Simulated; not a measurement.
# As_Cs (0) in a 24-atom cell of CsLuS2 (R-3m), part 2 of 3

Wanted: the geometry of As_Cs at charge 0 in CsLuS2 (R-3m), and the states that it brings. We take a cell of 24 host atoms with 1 Cs taken out and 1 As put in.

Plane-wave PAW DFT, PBEsol; relaxation and single points of a defect supercell.

So far. Step 2 (Relaxation, PBEsol): Among the atoms that came to bonding distance: S11–As21 2.32 Å (from 3.40); S23–As21 2.32 Å (from 3.40).

**3. Levels and charges at this geometry**

Level of this step: plane-wave PAW DFT, PBEsol; single point of a neutral defect supercell on the structure relaxed with PBEsol.

Defect states can disperse in a cell of this size, so the energy is taken again at a 2×2×2 shifted mesh, on the relaxed structure. This run also reports how far each state near the gap is spread.

The sampling is now a 2×2×2 shifted mesh.

The input, q0.point/input.yaml:

```yaml
crystal:
  checkpoint: "../q0.relax_smeared.run"
  host: checkpoint
basis:
  ecutwfc: 420
  xc_grid: 2
hamiltonian:
  xc: pbesol
kpoints:
  mp_grid: { grid: [2, 2, 2], shift: [0.5, 0.5, 0.5] }
scf:
  occupations: { method: fermi_dirac, width: 0.01 }
  max_iter: 100
output:
  forces: true
  eigenvalues: true
  charged_corrections:
    epsilon: [5.65, 5.65, 4.94]
    static_epsilon: [14.45, 14.45, 10.27]
    defect_position: [0.5, 0.666667, 0.0]
  eigenstates: { localisation: true }
  populations: true
  band_densities: [{ bands: [v1, v1] }, { bands: [c1, c1] }]
  write_density: true
  write_potential: true
  volumetric_format: npy
  elf: true
checkpoint:
  read: "../q0.relax_smeared.run"
  write: "../q0.point.run"
  compress: false
  write_wavefunctions: false
  write_every: 100000
```

Started as:

```bash
> dft run input.yaml --threads 2 --pin off --max-ram 3768MiB --backend cpu --events-out ev --progress --plain --runs-dir out
```

Numbers of over 12 decimals in the logs are rounded to 6 here.

The log of the run:

```text
[...]
crystal.checkpoint: the structure is that of <dir>, a `relax` run, at its step 13: its result, under pbesol at a charge of 0 e; 24 atoms read, 0 with a starting moment; crystal.structure_sha256 for this input is
Lu: projections on atomic orbitals take those of the free atom [Kr 4d10] 4f14 5s2 5p6 5d1 6s2, of charge +0.00 (hamiltonian.pseudopotentials.projection_atoms); the dataset's partial waves leave at most 5.1e-5 of an orbital's norm unspanned inside its sphere
[...]
Crystal: 24 atoms, lattice volume = 641.465 Å³
Basis set: ecut = 420 eV, 12569 PW (Γ), exchange–correlation on 108×160×120 points (8 copies of the dense FFT grid, shifted against one another)
Bands: 170, of which v1, the nominal top of the filled ones, is band 141 counted from 1 (140 counted from 0)
Symmetry: 1 space group operations
[...]
k-points: 4 of 8 (time reversal used)
[...]
Stability of the state it starts from, as read at its close in the unpolarized treatment: not read negative (Ritz values of 1 − χ₀K, real part plus size of imaginary part, from 1.0 to 1.1, by its mixing steps under no symmetry)
[...]
iter 1 solved again at ethr=2.42e-5 eV; its pass at ethr=3.10e-3 eV (dr2=6.81e-2 eV) is discarded
[...]
SCF iter  10: F=-131070.449304 eV  HF=-131070.449304 eV  |F-HF|=3.10e-8  |Δ(HF+E_count)|=   7.65e-8  Δρ=1.91e-6  dr2=4.27e-8  ethr=3.55e-11  ⟨swp⟩=12.8  Hψ=7226  notcnv=0
SCF 1 converged in 10 iterations: F = -131070.449304 eV  dr2 = 4.27e-8
[...]
SCF converged after 10 iterations
Free energy (F): -131070.449304 eV
[...]
Internal energy: -131070.449304 eV  (E = F + TS)
E sigma→0 (E₀):  -131070.449304 eV
Fermi energy:    9.126064 eV
[...]
--- Forces (eV/Å), atoms counted from 1 ---
  atom   1  Cs     0.01025857    -0.04071556    -0.00447981
  atom   2  Lu     0.04945241    -0.00549724     0.02522797
  [... 2 atoms left out ...]
  atom   5  Cs     0.00696229     0.02545363    -0.03130604
  [... 2 atoms left out ...]
  atom   8  S     -0.06233104    -0.09413236    -0.08951531
  atom   9  Cs     0.01549493    -0.05478364    -0.03180833
  [... 1 atom left out ...]
  atom  11  S     -0.11864077    -0.15979621    -0.03396366
  atom  12  S     -0.09841800    -0.19161153     0.21262771
  [... 4 atoms left out ...]
  atom  17  Cs     0.03950818     0.00321525    -0.03159406
  [... 1 atom left out ...]
  atom  19  S      0.01221133     0.14853762    -0.06191485
  atom  20  S      0.15753701     0.06273261     0.20166441
  atom  21  As     0.08788863    -0.01732184     0.04024217
  [... 1 atom left out ...]
  atom  23  S     -0.02446592     0.26981833     0.09406974
  [... 1 atom left out ...]
  max |Σ_I F_I| component: 7.87e-5 eV/Å
--- Band table (eV) ---
[...]
[... further k-points left out ...]
--- Löwdin populations: 24 sites ---
  site symbol       q [e]
     0     Cs      8.1989
     1     Lu     24.4630
  [... 2 atoms left out ...]
     4     Cs      8.1972
  [... 2 atoms left out ...]
     7      S      6.5470
     8     Cs      8.2019
  [... 1 atom left out ...]
    10      S      6.3252
    11      S      6.4445
  [... 4 atoms left out ...]
    16     Cs      8.1995
  [... 1 atom left out ...]
    18      S      6.4966
    19      S      6.5000
    20     As     15.1450
  [... 1 atom left out ...]
    22      S      6.3251
  [... 1 atom left out ...]
  spilling = 0.003880 (of n_electrons = 282.000000)
--- Band densities, each state counted as filled ---
  window                                       electrons  max residual (eV)  cut levels
  bands: [v1, v1]                               2.000000             2.3e-9           0
  bands: [c1, c1]                               2.000000             4.3e-4           0
```

Wall time 79 s (2 threads of Arm Neoverse V2, shared host); peak memory 1.5 GiB.

Under PBEsol at a 2×2×2 shifted mesh the largest force component on this structure is 0.27 eV/Å, so it isn't at rest in these settings.

States next to the filling edge at the first k-point, on the run's own zero (eigenstates.tsv). The participation number counts the atoms that a state is spread over, of 24; bands count from 0.

```
spin  band  energy (eV)  occupation  participation  largest share on  share
both   135        6.854        2.00           13.1               S16   0.13
both   136        6.942        2.00           11.1                S7   0.15
both   137        7.027        2.00           13.1                S3   0.13
both   138        7.287        2.00           13.9                S8   0.13
both   139        7.370        2.00           11.2               S20   0.15
both   140        8.477        2.00            2.9              As21   0.57
both   141        9.838        0.00           10.3              As21   0.23
both   142       10.059        0.00           12.2              As21   0.20
both   143       10.338        0.00           16.7              Lu22   0.11
both   144       10.561        0.00           19.6              Lu14   0.09
both   145       10.604        0.00           17.9              Lu22   0.11
```

Under PBEsol at the first k-point of a 2×2×2 shifted mesh, the highest filled state is spread over 3 of 24 atoms, and the lowest empty one, 1.36 eV above it, is spread over 10 of 24 atoms.

Löwdin populations of the atoms near the centre, and their excess over far atoms of the same element, which can also hold differences between inequivalent host sites (the log counts sites from 0):

```
atom  distance from the centre (Å)  electrons  excess
As21                          1.28     15.145       -
 S23                          3.14      6.325  -0.225
 S11                          3.15      6.325  -0.225
  S8                          3.44      6.547  -0.003
 S12                          3.44      6.444  -0.106
 S19                          3.49      6.497  -0.053
 S20                          3.59      6.500  -0.050
 Cs5                          3.63      8.197       -
```

Smooth density of the highest filled band in the ab plane at fractional z = 0.000, through the centre, with atoms of Cs within 0.45 Å of it.

Values in Å⁻³, 13 rows by 16 columns, each cell a mean:
```
0.004 0.004 0.001 0.008 0.014 0.012 0.006 0.003 0.003 0.003 0.001 0.001 0.000 0.001 0.001 0.001
0.002 0.001 0.002 0.016 0.039 0.056 0.049 0.025 0.006 0.002 0.001 0.001 0.000 0.000 0.000 0.001
0.000 0.000 0.000 0.004 0.017 0.041 0.057 0.039 0.013 0.003 0.000 0.000 0.000 0.000 0.000 0.000
0.000 0.000 0.000 0.000 0.001 0.004 0.013 0.022 0.019 0.009 0.003 0.001 0.000 0.000 0.000 0.000
0.000 0.000 0.000 0.001 0.002 0.006 0.019 0.039 0.049 0.036 0.016 0.006 0.002 0.001 0.000 0.000
0.000 0.000 0.000 0.000 0.001 0.001 0.004 0.008 0.014 0.015 0.012 0.007 0.003 0.001 0.000 0.000
0.000 0.000 0.000 0.000 0.000 0.000 0.001 0.001 0.002 0.003 0.003 0.002 0.002 0.001 0.000 0.000
0.000 0.000 0.000 0.000 0.000 0.000 0.000 0.000 0.000 0.000 0.000 0.000 0.000 0.000 0.000 0.000
0.000 0.000 0.000 0.000 0.000 0.000 0.000 0.000 0.000 0.000 0.000 0.000 0.000 0.000 0.000 0.000
0.001 0.001 0.000 0.000 0.000 0.000 0.000 0.000 0.000 0.000 0.000 0.000 0.000 0.000 0.000 0.000
0.000 0.000 0.000 0.000 0.000 0.000 0.001 0.001 0.001 0.001 0.001 0.001 0.001 0.001 0.000 0.000
0.001 0.001 0.000 0.000 0.001 0.001 0.001 0.004 0.006 0.004 0.002 0.002 0.004 0.007 0.005 0.001
0.002 0.005 0.001 0.000 0.001 0.002 0.004 0.002 0.004 0.008 0.005 0.002 0.003 0.007 0.008 0.000
```
Columns run along a (7.9 Å), rows up along b (11.9 Å). Atoms in or near the plane, at fractional coordinates: Cs at (0.00, 0.00), Cs at (0.96, 0.36), Cs at (0.01, 0.66), Cs at (0.50, 0.00), Cs at (0.50, 0.35).

Smooth density of the lowest empty band in the ab plane at fractional z = 0.000, through the centre, with atoms of Cs within 0.45 Å of it.

Ten even steps from '0' (-0.02 × 1e-2 Å⁻³) to '9' (3.99 × 1e-2 Å⁻³), each cell a mean:
```
0000000000000000000000
0000000000000000000000
0011110001111000000000
0012333222222110000000
0112345666654321000000
0012346899975422100000
0012234578765432111000
0011122334333222111100
0001111111111111111110
0000000000000000000100
0000000000000000000000
0000000000000000000000
0000000000000000000000
0000000000000000000000
0000000000000000000000
0000000000000000000000
0000000000000000000000
0000000000000000000000
0000000000000000111000
0000000000000000011100
0000000000000000001110
0000000000100000000110
0000000000000000000000
0000000000000000000000
```
Columns run along a (7.9 Å), rows up along b (11.9 Å). Atoms in or near the plane, at fractional coordinates: Cs at (0.00, 0.00), Cs at (0.96, 0.36), Cs at (0.01, 0.66), Cs at (0.50, 0.00), Cs at (0.50, 0.35).

Valence density in the ab plane at fractional z = 0.000, through the centre, with atoms of Cs within 0.45 Å of it. It is the smooth field of the valence electrons, not physical close to the nuclei.

Ten even steps from '_' (0.0 e/Å³) to '@' (1.1 e/Å³), each cell a mean:
```
==**@@**::____..--%%##==##@@++..______--##%%
%%@@@@**::______..--**@@@@%%++::________::**
::----::..__________..::----::..__________..
____________........________________________
____________..::::--::..______________......
--..__________..--==--::____________::==++++
@@##--__________..----::..__________--##@@@@
--%%%%--__________..::::..__________::**@@==
==++@@**::____________________________--%%%%
@@@@@@**::______________________________::**
::====--..________________________________..
____..______________________________________
..____________..::::::..__________..--====::
++::________..--**%%%%++::________--##@@@@%%
%%##::______..==%%@@**%%%%==..____::##@@====
++@@++..______::**@@--..##%%--..__..==%%**..
@@@@**::________::**@@##%%@@**..____..--##@@
****==..__________..==##%%##==..________::==
......________________..::::..______________
____________________________________________
______________........______________........
==..________..::++****--..__________::++****
@@##--..____..==%%@@%%@@##--______..--%%@@%%
::##%%--______--%%%%::::%%##::______::##@@--
```
Columns run along a (7.9 Å), rows up along b (11.9 Å). Atoms in or near the plane, at fractional coordinates: Cs at (0.00, 0.00), Cs at (0.96, 0.36), Cs at (0.01, 0.66), Cs at (0.50, 0.00), Cs at (0.50, 0.35).

**4. A twin run**

The first relaxation is repeated from another random start, with a change in its input.

The input, q0.try0/input.yaml:

```yaml
crystal:
  lattice:
    - [-1.97560958, 3.42185617, 0.0]
    - [-3.95121916, 0.0, 0.0]
    - [-1.97560958, 1.14061872, 7.90731283]
  atoms:
    - { symbol: Cs, position: [0.0, 0.0, 0.0] }
    - { symbol: Lu, position: [0.5, 0.5, 0.5] }
    - { symbol: S, position: [0.22699296, 0.22699296, 0.31902112] }
    - { symbol: S, position: [0.77300704, 0.77300704, 0.68097888] }
  supercell: [2, 3, 1]
  defects: [{ substitution: { at: 20, symbol: As } }]
basis:
  ecutwfc: 420
  xc_grid: 2
hamiltonian:
  xc: pbesol
kpoints:
  mp_grid: { grid: [1, 1, 1] }
scf:
  occupations: { method: gaussian, width: 0.1 }
  max_iter: 100
output:
  forces: true
  charged_corrections:
    epsilon: [5.65, 5.65, 4.94]
    static_epsilon: [14.45, 14.45, 10.27]
    defect_position: [0.5, 0.666667, 0.0]
relax:
  f_tol: 0.03
  max_steps: 40
  random_displacement: { amplitude: 0.05, seed: 9551 }
```

The log of the run:

```text
[...]
Crystal: 24 atoms, lattice volume = 641.465 Å³
Basis set: ecut = 420 eV, 12569 PW (Γ), exchange–correlation on 108×160×120 points (8 copies of the dense FFT grid, shifted against one another)
Bands: 170, of which v1, the nominal top of the filled ones, is band 141 counted from 1 (140 counted from 0)
Symmetry: 1 space group operations
k-points: 1
[...]
SCF iter   1: F=—  HF=-131067.064424 eV  |F-HF|=—  |Δ(HF+E_count)|=         —  Δρ=5.72e-3  dr2=4.03e-1  ethr=1.77e-3  ⟨swp⟩=9.0  Hψ=827  notcnv=0  defer=6
[...]
SCF iter  13: F=-131066.988211 eV  HF=-131066.988217 eV  |F-HF|=5.05e-6  |Δ(HF+E_count)|=   2.62e-6  Δρ=3.24e-5  dr2=9.93e-6  ethr=7.98e-9  ⟨swp⟩=6.0  Hψ=744  notcnv=0
SCF 1 converged in 13 iterations: F = -131066.988211 eV  dr2 = 9.93e-6
[...]
relax step   1: F+E_penalty+E_count = -131066.98821147 eV  Δ(F+E_penalty+E_count) = +0.000e0 eV  max|allowed force component| = 5.105e-1 eV/Å  Δτ_max = 0.0000 Å  (13 SCF iters, dr2 threshold 2.25e-5 eV, accepted)
[...]
relax step   2: F+E_penalty+E_count = -131067.29561672 eV  Δ(F+E_penalty+E_count) = -3.074e-1 eV  max|allowed force component| = 4.559e-1 eV/Å  Δτ_max = 0.1944 Å  (14 SCF iters, dr2 threshold 1.63e-5 eV, accepted)
[...]
relax step   5: F+E_penalty+E_count = -131067.86846645 eV  Δ(F+E_penalty+E_count) = -2.372e-1 eV  max|allowed force component| = 9.355e-1 eV/Å  Δτ_max = 0.1946 Å  (7 SCF iters, dr2 threshold 4.68e-5 eV, accepted)
[...]
atom  21  As    -0.01657823    -0.02640517     0.01150333
  atom  22  Lu    -0.00544264     0.01091340     0.00545431
  atom  23  S      0.00283244     0.00498507     0.01289656
  atom  24  S      0.00423307    -0.00502532    -0.00548134
  max |Σ_I F_I| component: 2.32e-5 eV/Å
--- Band table (eV) ---
[...]
--- Relaxed structure (14 steps of the walk, 12 accepted, 0 SCFs on fresh bases) ---
  F+E_penalty+E_count = -131069.01548154 eV   max|allowed force component| = 2.641e-2 eV/Å
  atoms:
    - { symbol: Cs, position: [0.035796, -0.027374, 0.003824] }
    - { symbol: Lu, position: [0.243961, 0.169427, 0.501826] }
    - { symbol: S, position: [0.105207, 0.083617, 0.319211] }
    - { symbol: S, position: [0.383289, 0.257767, 0.687441] }
    - { symbol: Cs, position: [-0.005019, 0.332971, 0.005247] }
    - { symbol: Lu, position: [0.257093, 0.486822, 0.497968] }
    - { symbol: S, position: [0.103672, 0.416698, 0.327022] }
    - { symbol: S, position: [0.391202, 0.606661, 0.699912] }
    - { symbol: Cs, position: [-0.013061, 0.671348, 0.013716] }
    - { symbol: Lu, position: [0.245218, 0.846734, 0.497962] }
    - { symbol: S, position: [0.111402, 0.730740, 0.354767] }
    - { symbol: S, position: [0.384044, 0.933972, 0.674391] }
    - { symbol: Cs, position: [0.501224, -0.011686, -0.002370] }
    - { symbol: Lu, position: [0.746843, 0.168293, 0.505887] }
    - { symbol: S, position: [0.607467, 0.084702, 0.316988] }
    - { symbol: S, position: [0.886155, 0.258808, 0.681304] }
    - { symbol: Cs, position: [0.501756, 0.333850, 0.004036] }
    - { symbol: Lu, position: [0.744939, 0.500778, 0.504385] }
    - { symbol: S, position: [0.601539, 0.415162, 0.332735] }
    - { symbol: S, position: [0.846959, 0.612626, 0.695069] }
    - { symbol: As, position: [0.584037, 0.596644, -0.120015] }
    - { symbol: Lu, position: [0.735054, 0.849200, 0.494457] }
    - { symbol: S, position: [0.606864, 0.745751, 0.325234] }
    - { symbol: S, position: [0.885988, 0.928007, 0.681642] }
[key lines of the parts left out:]
SCF converged after 9 iterations
Free energy (F): -131069.015482 eV
Fermi energy:    9.067672 eV
```

Run time: 70 s. Hardware: 2 threads; peak memory 0.77 GiB.

What was changed: wide smearing. The energy moves by 0.4 meV alone, so this change doesn't matter here.

(Continued in part 3 of 3.)

[Logs are printed without paths, hosts, clocks, repeated set-up lines and the standing remarks that a program may print on its own settings, such as how far it seeks lower states.]

[Hosts, paths, dates, database ids (printed as entryN), source tags and the programs' standing remarks are cut or masked in the printed files.]

[A defect's name tells the site on which it was built; relaxed atoms can leave that site.]

[For some hosts the program warned that the k-mesh of the response run may be too coarse for force constants and the static dielectric constant; such warnings are not shown here.]
